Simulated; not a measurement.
# The vacancy V_Cl in SrCl2 (Fm-3m) at charge 0, part 2 of 2

Wanted: the geometry of V_Cl at charge 0 in SrCl2 (Fm-3m), and the states that it brings. We take a cell of 135 host atoms with 1 Cl taken out.

Plane-wave PAW DFT, LDA; relaxation and single points of a defect supercell.

So far: Starting point; Relaxing the atoms, LDA.

## 3. Single point

Level of this step: plane-wave PAW DFT, LDA; single point of a neutral defect supercell on the structure relaxed with LDA.

This run also reports how far each state near the gap is spread, and the spin density at the nuclei.

q0_M1.point/input.yaml

```yaml
crystal:
  checkpoint: "../q0_M1.relax_smeared.run"
  host: checkpoint
basis:
  ecutwfc: 420
  xc_grid: 2
hamiltonian:
  xc: lda
kpoints:
  mp_grid: { grid: [1, 1, 1] }
magnetization:
  spin_polarized: true
  initial_magnetization: 1
  spin_locking: { lock_magnetization: hard }
scf:
  occupations: { method: fermi_dirac, width: 0.01 }
  max_iter: 80
output:
  forces: true
  eigenvalues: true
  charged_corrections:
    epsilon: 3.02
    static_epsilon: 7.8
    defect_position: [0.25, 0.583333, 0.55]
  eigenstates: { localisation: true }
  populations: true
  efg: {}
  band_densities: [{ bands: [v1, v1] }, { bands: [c1, c1] }]
  write_density: true
  write_potential: true
  volumetric_format: npy
checkpoint:
  write: "../q0_M1.point.run"
  compress: false
  write_wavefunctions: false
  write_every: 100000
```

On the command line:

```bash
$ dft run input.yaml --threads 4 --pin off --max-ram 15073MiB --backend cpu --events-out ev --progress --plain --runs-dir out
```

Numbers of over 12 decimals in the logs are rounded to 6 here.

Log:

```text
[...]
crystal.checkpoint: the structure is that of <dir>, a `relax` run, at its step 5: its result, under lda at a charge of 0 e; 134 atoms read, 0 with a starting moment; no density is read with it (checkpoint.read); crystal.structure_sha256 for this input is
Sr: output.efg is read without spin–orbit coupling, which moves field gradients at and beside such atoms by some per cent and up to a factor of two; PAW files take it under magnetization.noncollinear and magnetization.spin_orbit
[...]
Crystal: 134 atoms, lattice volume = 3540.354 Å³
Basis set: ecut = 420 eV, 69141 PW (Γ), exchange–correlation on 200×200×324 points (8 copies of the dense FFT grid, shifted against one another)
Bands: 671, of which v1, the nominal top of the filled ones, is band 537 counted from 1 (536 counted from 0)
Symmetry: 1 space group operations
[...]
k-points: 1
[...]
Starting moments: Σ|m| = 1 μB on 134 of 134 sites
[...]
SCF iter   1: F=—  HF=-248316.609243 eV  |F-HF|=—  |Δ(HF+E_count)|=         —  Δρ=2.29e-2 (↑2.29e-2 ↓2.29e-2)  dr2=1.46e2  dr2_m=3.09e-2  M=1.000 μB ∫|m|=1.037 μB  β_m=0.30  ethr=3.10e-3  ⟨swp⟩=13.0  Hψ=8998  notcnv=0
[...]
SCF iter   9: F=-248255.667455 eV  HF=-248255.667455 eV  |F-HF|=2.14e-8  |Δ(HF+E_count)|=   1.70e-6  Δρ=6.55e-7 (↑6.55e-7 ↓6.51e-7)  dr2=5.65e-8  dr2_m=4.17e-10  M=1.000 μB ∫|m|=1.021 μB  ethr=9.32e-12  ⟨swp⟩=20.5  Hψ=14348  notcnv=0
SCF 1 converged in 9 iterations: F = -248255.667455 eV  dr2 = 5.65e-8
[...]
SCF converged after 9 iterations
Stability checked in part: among states of this total moment the steps that led to this state did not find it unstable. No probe was made; neither looks for a lower state of another moment (fixed_total_moment; see scf.lower_state_search)
Magnetization: 1.0000 μB (537.0000 up, 536.0000 down)
Absolute magnetization: 1.0198 μB (∫|ρ↑−ρ↓|, with the PAW one-centre terms)
[...]
Per-site moments (μB) at R_I (Å): [(3.631807478936677e-5, 1.214792), (2.415403234677007e-5, 1.214751), (3.589896863137318e-5, 1.214700), [... 131 left out ...]
Free energy (F): -248255.667455 eV
[...]
Internal energy: -248255.667455 eV  (E = F + TS)
E sigma→0 (E₀):  -248255.667455 eV
Fermi energy:    8.055657 (↑ 8.290287, ↓ 5.870648) eV
[...]
--- Forces (eV/Å), atoms counted from 1 ---
  atom   1  Sr     0.00179829     0.00102131    -0.00120963
  atom   2  Cl    -0.00023597    -0.00002195     0.00017684
  [... 23 atoms left out ...]
  atom  26  Cl    -0.00021861     0.00102381    -0.00030492
  [... 11 atoms left out ...]
  atom  38  Cl     0.00067240     0.00036741    -0.00041392
  atom  39  Sr    -0.00124357     0.00002738     0.00210358
  [... 1 atom left out ...]
  atom  41  Cl     0.00097099     0.00049277    -0.00052865
  [... 26 atoms left out ...]
  atom  68  Cl     0.00172368     0.00169900    -0.00069334
  atom  69  Sr    -0.00074763    -0.00180317     0.00084905
  [... 1 atom left out ...]
  atom  71  Cl    -0.00070047    -0.00010655    -0.00046933
  [... 9 atoms left out ...]
  atom  81  Sr    -0.00119813    -0.00104056     0.00126762
  [... 1 atom left out ...]
  atom  83  Cl     0.00002453     0.00139963    -0.00069686
  atom  84  Sr    -0.00089455    -0.00250489     0.00051876
  [... 50 atoms left out ...]
  max |Σ_I F_I| component: 2.98e-6 eV/Å
--- PAW observables at the nuclei: V_zz in 10²¹ V/m², potentials from the cell's mean, atoms counted from 1 ---
  [... 50 lines on atoms farther from the defect left out ...]
  atom  26  Cl V_zz =    +0.945578   η = 0.1080   by run symmetry: allowed
            electrostatic potential = -1775.579473 V   contact ρ = 23904.503994 e/Å³   contact ρ_s (e/Å³): all electrons +0.435648, valence +0.431123
  [... 22 lines on atoms farther from the defect left out ...]
  atom  38  Cl V_zz =    +0.953151   η = 0.0644   by run symmetry: allowed
[...]
atom  39  Sr V_zz =    +2.278494   η = 0.0023   by run symmetry: allowed
[...]
atom  41  Cl V_zz =    +0.943627   η = 0.1073   by run symmetry: allowed
[...]
atom  68  Cl V_zz =    +0.952279   η = 0.0670   by run symmetry: allowed
[...]
atom  69  Sr V_zz =    +2.272979   η = 0.0019   by run symmetry: allowed
[...]
atom  71  Cl V_zz =    +0.944890   η = 0.1080   by run symmetry: allowed
[...]
atom  81  Sr V_zz =    +2.257937   η = 0.0018   by run symmetry: allowed
[...]
atom  83  Cl V_zz =    +0.955002   η = 0.0626   by run symmetry: allowed
[...]
atom  84  Sr V_zz =    +2.276317   η = 0.0027   by run symmetry: allowed
[...]
--- Band table (eV) ---
[...]
--- Löwdin populations: 134 sites ---
  site symbol       q [e]    m [muB]
     0     Sr      8.3714     0.0002
     1     Cl      7.7023     0.0000
  [... 23 atoms left out ...]
    25     Cl      7.7037     0.0087
  [... 11 atoms left out ...]
    37     Cl      7.7036     0.0086
    38     Sr      8.4539     0.1116
  [... 1 atom left out ...]
    40     Cl      7.7037     0.0087
  [... 26 atoms left out ...]
    67     Cl      7.7036     0.0086
    68     Sr      8.4543     0.1121
  [... 1 atom left out ...]
    70     Cl      7.7037     0.0087
  [... 9 atoms left out ...]
    80     Sr      8.4514     0.1090
  [... 1 atom left out ...]
    82     Cl      7.7036     0.0086
    83     Sr      8.4541     0.1119
  [... 50 atoms left out ...]
  spilling = 0.009690 (of n_electrons = 1073.000000)
--- Band densities, each state counted as filled ---
  window                                       electrons  max residual (eV)  cut levels
  bands: [v1, v1]                    1.000000 + 1.000000             4.7e-4           0
  bands: [c1, c1]                    1.000000 + 1.000000             2.8e-4           0
```

Run time: 4 min. Hardware: 4 threads of Arm Neoverse V2, shared host; peak memory 9.3 GiB.

The column dr2 measures how far the density is from self-consistency, as an energy; F and HF (Harris–Foulkes) agree once it is small.

States next to the filling edge at the first k-point, on the run's own zero (eigenstates.tsv). The participation number counts the atoms that a state is spread over, of 134; bands count from 0.

```tsv
spin	band	energy (eV)	occupation	participation	largest share on	share
down	530	3.343	1.00	43.8	Cl94	0.04
down	531	3.344	1.00	65.0	Cl32	0.02
down	532	3.363	1.00	56.1	Cl43	0.03
down	533	3.363	1.00	56.0	Cl73	0.03
down	534	3.376	1.00	76.2	Cl80	0.02
down	535	3.376	1.00	76.6	Cl29	0.02
down	536	8.356	0.00	18.9	Sr69	0.10
down	537	8.902	0.00	102.1	Sr69	0.03
down	538	8.943	0.00	100.8	Sr99	0.02
down	539	8.949	0.00	99.6	Sr27	0.03
down	540	8.952	0.00	106.6	Sr75	0.02
up	531	3.343	1.00	64.2	Cl32	0.02
up	532	3.362	1.00	62.7	Cl21	0.03
up	533	3.363	1.00	63.4	Cl89	0.03
up	534	3.375	1.00	76.0	Cl80	0.02
up	535	3.375	1.00	76.5	Cl29	0.02
up	536	7.756	1.00	10.8	Sr69	0.14
up	537	8.825	0.00	127.8	Sr69	0.01
up	538	8.931	0.00	92.6	Sr84	0.03
up	539	8.937	0.00	98.8	Sr39	0.02
up	540	8.941	0.00	101.0	Sr22	0.02
up	541	8.942	0.00	102.2	Sr108	0.02
```

Under LDA at the zone centre alone, the highest filled state is spin up, spread over 11 of 134 atoms, and the lowest empty one, 0.60 eV above it, is spin down, spread over 19 of 134 atoms.

Löwdin populations of the atoms near the centre, and their excess over far atoms of the same element, which can also hold differences between inequivalent host sites (the log counts sites from 0):

```tsv
atom	distance from the centre (Å)	electrons	excess
Sr69	2.94	8.454	0.082
Sr81	2.94	8.451	0.079
Sr39	2.95	8.454	0.082
Sr84	2.95	8.454	0.082
Cl68	3.34	7.704	0.001
Cl38	3.34	7.704	0.001
Cl83	3.34	7.704	0.001
Cl26	3.35	7.704	0.001
```

The atoms' spheres hold 0.20 of the 1 μB, none over 0.03 μB.

Contact couplings A = (2/3) μ0 ge μB gN μN ρs / (2S h), for each element's most abundant magnetic isotope:

```tsv
atom	isotope	distance from the centre (Å)	contact spin density (e/Å³)	A (MHz)
Sr69	87Sr	2.94	1.29	-37.1
Sr84	87Sr	2.95	1.28	-36.8
Sr39	87Sr	2.95	1.28	-36.8
Sr81	87Sr	2.94	1.23	-35.4
Cl26	35Cl	3.35	0.436	28.3
Cl41	35Cl	3.35	0.435	28.3
Cl71	35Cl	3.35	0.435	28.3
Cl83	35Cl	3.34	0.433	28.1
Cl68	35Cl	3.34	0.433	28.1
Cl38	35Cl	3.34	0.432	28.1
```

Spin density in the ac plane at fractional y = 0.583, through the centre, with atoms of Cl within 0.45 Å of it.

Ten even steps from '0' (-0.01 × 1e-2 e/Å³) to '9' (3.54 × 1e-2 e/Å³), each cell a mean:
```
00000000000000000000000000000000000000000
00000000000000000000000000000000000000000
00000000000000000000000000000000000000000
00000000000000000000000000000000000000000
00000000000000000000000000000000000000000
00000000000000000000000000000000000000000
00000000000000000000000000000000000000000
00000000000000000000000000000000000000000
00001222221100000000000000000000000000000
00013566776653100000000000000000000000000
00002467999987531000000000000000000000000
00000123578987642100000000000000000000000
00000000123455432100000000000000000000000
00000000000000000000000000000000000000000
00000000000000000000000000000000000000000
00000000000000000000000000000000000000000
00000000000000000000000000000000000000000
00000000000000000000000000000000000000000
00000000000000000000000000000000000000000
00000000000000000000000000000000000000000
00000000000000000000000000000000000000000
00000000000000000000000000000000000000000
00000000000000000000000000000000000000000
00000000000000000000000000000000000000000
```
Columns run along a (14.4 Å), rows up along c (24.0 Å). Atoms in or near the plane, at fractional coordinates: Cl at (0.25, 0.15), Cl at (0.25, 0.35), Cl at (0.25, 0.75), Cl at (0.25, 0.95), Cl at (0.58, 0.15), Cl at (0.58, 0.35), Cl at (0.58, 0.55), Cl at (0.58, 0.75), Cl at (0.58, 0.95), Cl at (0.92, 0.15), Cl at (0.92, 0.35), Cl at (0.92, 0.55), Cl at (0.92, 0.75), Cl at (0.92, 0.95).

Electrostatic potential energy in the ac plane at fractional y = 0.583, through the centre, with atoms of Cl within 0.45 Å of it. With pseudopotentials it is smooth inside the atoms' cores, unlike the true potential.

Values in eV, 13 rows by 16 columns, each cell a mean:
```
  6   6   7 -19 -23   4   6   8  -7 -28  -2   6   7   3 -27 -13
  7   9  10   9   4   5   8  10  10   5   4   8  10  10   7   3
 -2   3   7  -2   1   0   0   7   1  -2   2  -1   5   5  -4   3
  8   9   9  -8 -21   5   9   9   1 -22  -3   9   9   7 -17 -13
  1   7  10   9   6   1   5   9  10   7   2   3   8  10   8   4
  3   4   9  10   9   5   3   7  -7 -21   0   3   6   3 -22  -7
  8  10  10  10   9   8   9  10   9  -2   2   9  10  10   2  -2
 -2   3   8   5   5  -1   1   8   6   5   1  -1   6   8   5   4
  7   8   8 -16 -25   5   8   8  -4 -28  -3   8   8   4 -25 -15
  4   8  10   9   6   4   7  10  10   7   4   6   9  10   8   5
  1   3   7 -10  -6   2   1   7  -4 -11   2   0   5   3 -13  -1
  8   9  10   0 -13   5   9  10   6 -12  -1   9  10   9  -7  -9
 -1   5   9   9   6  -1   2   8   9   7   1   0   7   9   8   4
```
Columns run along a (14.4 Å; values clipped at the 3rd and 97th percentile), rows up along c (24.0 Å). Atoms in or near the plane, at fractional coordinates: Cl at (0.25, 0.15), Cl at (0.25, 0.35), Cl at (0.25, 0.75), Cl at (0.25, 0.95), Cl at (0.58, 0.15), Cl at (0.58, 0.35), Cl at (0.58, 0.55), Cl at (0.58, 0.75), Cl at (0.58, 0.95), Cl at (0.92, 0.15), Cl at (0.92, 0.35), Cl at (0.92, 0.55), Cl at (0.92, 0.75), Cl at (0.92, 0.95).

Valence density in the ac plane at fractional y = 0.583, through the centre, with atoms of Cl within 0.45 Å of it. It is the smooth field of the valence electrons, not physical close to the nuclei.

Ten even steps from '0' (0.0 e/Å³) to '9' (1.6 e/Å³), each cell a mean:
```
00000013786631000000258765200000012687641
10000001476883100000015669720000000266795
10000000001121000000000012210000000000121
11000000000001100000000000011000000000001
23210001111001222000012110012210001121001
00000013886741000000159766310000002796752
10000000256883100000013668620000000146785
00000000000111000000000001100000000000011
11000000000001110000000000111100000000001
12210000000001221000123321012210001232100
00000000000000000000149768410000002696773
10000000000000000000002467520000000135674
00000000000000000000000000000000000000000
22100000000001221000000000122100000000001
11110012454210111000135531011110002454310
10000002785872000000148769610000001596784
10000000024552100000001345420000000013553
00000000000000000000000000000000000000000
22100000000001221000000000122210000000001
01100013676410111000147653101110012576521
10000002585883100000027769720000001486795
10000000012332000000000123310000000002332
00000000000000000000000000000000000000000
23210000100001221000001000023210000000001
```
Columns run along a (14.4 Å), rows up along c (24.0 Å). Atoms in or near the plane, at fractional coordinates: Cl at (0.25, 0.15), Cl at (0.25, 0.35), Cl at (0.25, 0.75), Cl at (0.25, 0.95), Cl at (0.58, 0.15), Cl at (0.58, 0.35), Cl at (0.58, 0.55), Cl at (0.58, 0.75), Cl at (0.58, 0.95), Cl at (0.92, 0.15), Cl at (0.92, 0.35), Cl at (0.92, 0.55), Cl at (0.92, 0.75), Cl at (0.92, 0.95).

From the caveats of place-levels on the LDA run of this state at the zone centre alone, each cut to its opening words:

- charge 0 (1 μB): its only k-point is the zone centre, where a defect's energies can be off by tenths of an eV or more

## 4. Outcome

```
charge                                                                 : 0
total moment                                                           : 1.00 μB, locked in the input
energy gained in the first finished relaxation of this state as set up : 0.71 eV, from the randomly displaced start
largest displacement from the ideal sites                              : 0.06 Å
atoms nearest to the centre                                            : Sr 2.94, Sr 2.94, Sr 2.95, Sr 2.95, Cl 3.34, Cl 3.34, Cl 3.34, Cl 3.35, Cl 3.35, Cl 3.35 Å
highest filled state at the first k-point                              : spin up, spread over 11 of 134 atoms
lowest empty state at the first k-point                                : 0.60 eV above it, spin down, spread over 19 of 134 atoms
largest contact hyperfine coupling                                     : -37 MHz (87Sr, Sr69)
```

At charge 0 the cell relaxes by 0.71 eV from its start (a figure that depends in part on that start) in its first finished relaxation; after the last one (LDA) atoms stand up to 0.06 Å from the ideal sites; at the first k-point the highest filled state is spread over 11 of 134 atoms and the lowest empty one lies 0.60 eV above it. place-levels (LDA) holds charge 0 at 1 μB. The energy fell by 0.714 eV from the randomly displaced start; against the sites as typed, Cl83 ends farthest off, by 0.06 Å, once the mean shift is taken out. What this leaves open: LDA makes the gap too small and tends to spread out bound carriers.

[Logs are printed without paths, hosts, clocks, repeated set-up lines and the standing remarks that a program may print on its own settings, such as how far it seeks lower states.]

[Hosts, paths, dates, database ids (printed as entryN), source tags and the programs' standing remarks are cut or masked in the printed files.]

[A defect's name tells the site on which it was built; relaxed atoms can leave that site.]

[For some hosts the program warned that the k-mesh of the response run may be too coarse for force constants and the static dielectric constant; such warnings are not shown here.]
